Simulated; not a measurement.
# HgSe (F-43m): heat capacity C_V against temperature, fitted and tested on a withheld row

System: HgSe (F-43m), 1 Hg and 1 Se in the cell. Cell as run: a = 4.336, b = 4.336, c = 4.336 Å, angles 60.0, 60.0, 60.0°, 2 atoms. From the study “HgSe (F-43m): phonons and vibrational spectra”.

Method: DFT PBEsol, scalar-relativistic, plane waves, PAW; PAW set soft_1. Settings shared by all rows: cutoff 420 eV, 12×12×12 k-mesh, 4×4×4 q-mesh, Methfessel-Paxton occupations, smearing width 0.2 eV, PAW set soft 1. The program's warnings: phonon interpolation lacks dipole term, phonon interpolation lacks quadrupole term and unresolved pair at count. Spin-orbit coupling is left out, which can matter for the heavy elements here. These are harmonic frequencies at zero temperature: anharmonic shifts, linewidths and thermal expansion are left out.

Harmonic thermodynamic functions per atom, from the density of states. Interpolated from a 4×4×4 q mesh.

The table, with one value held back:

| temperature (K) | heat capacity C_V (J/mol-atom/K) |
| --- | --- |
| 0 | 0.00 |
| 50 | 13.44 |
| 100 | 20.12 |
| 200 | 23.51 |
| 300 | ? |
| 400 | 24.57 |
| 500 | 24.70 |
| 600 | 24.77 |
| 700 | 24.82 |
| 800 | 24.85 |
| 900 | 24.87 |
| 1000 | 24.88 |

Choose a law, fit it, and give the withheld heat capacity C_V (temperature = 300 K).

**Law.** At high temperature the harmonic heat capacity approaches 3R as C_V = 3R (1 − Θ²/20T² + b/T⁴), a parabola in 1/T², with Θ the second-moment Debye temperature. Only rows above 0.85 × 3R are used. In symbols, C_V = c0 + c1 w + c2 w², w = 10⁴/T², with heat capacity C_V in J/mol-atom/K.

**Fit.** Least squares on 8 rows gives c0 = 24.9424, c1 = -6.079 and c2 = 1.3987.

| temperature (K) | w | computed | fit | computed − fit |
| --- | --- | --- | --- | --- |
| 200 | 0.25 | 23.51 | 23.510 | 0.000 |
| 400 | 0.0625 | 24.57 | 24.568 | 0.002 |
| 500 | 0.04 | 24.70 | 24.701 | -0.001 |
| 600 | 0.027778 | 24.77 | 24.775 | -0.005 |
| 700 | 0.020408 | 24.82 | 24.819 | 0.001 |
| 800 | 0.015625 | 24.85 | 24.848 | 0.002 |
| 900 | 0.012346 | 24.87 | 24.868 | 0.002 |
| 1000 | 0.01 | 24.88 | 24.882 | -0.002 |

The intercept, 24.94, stands against 3R = 24.94 J/(mol K). From the linear term, Θ = √(−20 × 10⁴ c1 / c0) = 221 K.

**Prediction.** At temperature = 300 K, w = 0.11111, so the law predicts 24.284 J/mol-atom/K. The computed value is 24.28 J/mol-atom/K, within one unit of its last digit of the prediction. The row lies between fitted rows, so this is an interpolation. The miss is of the size of the rounding of the printed values.

Cost of the run (DFPT phonons, PBEsol, HgSe, 2 atoms, k-mesh 12×12×12, cutoff 420 eV, q-mesh 4×4×4): 8.7 min of wall time on 4 threads of Arm Neoverse V1, shared host.

[Hosts, paths, dates, database ids (printed as entryN), source tags and the programs' standing remarks are cut or masked in the printed files.]
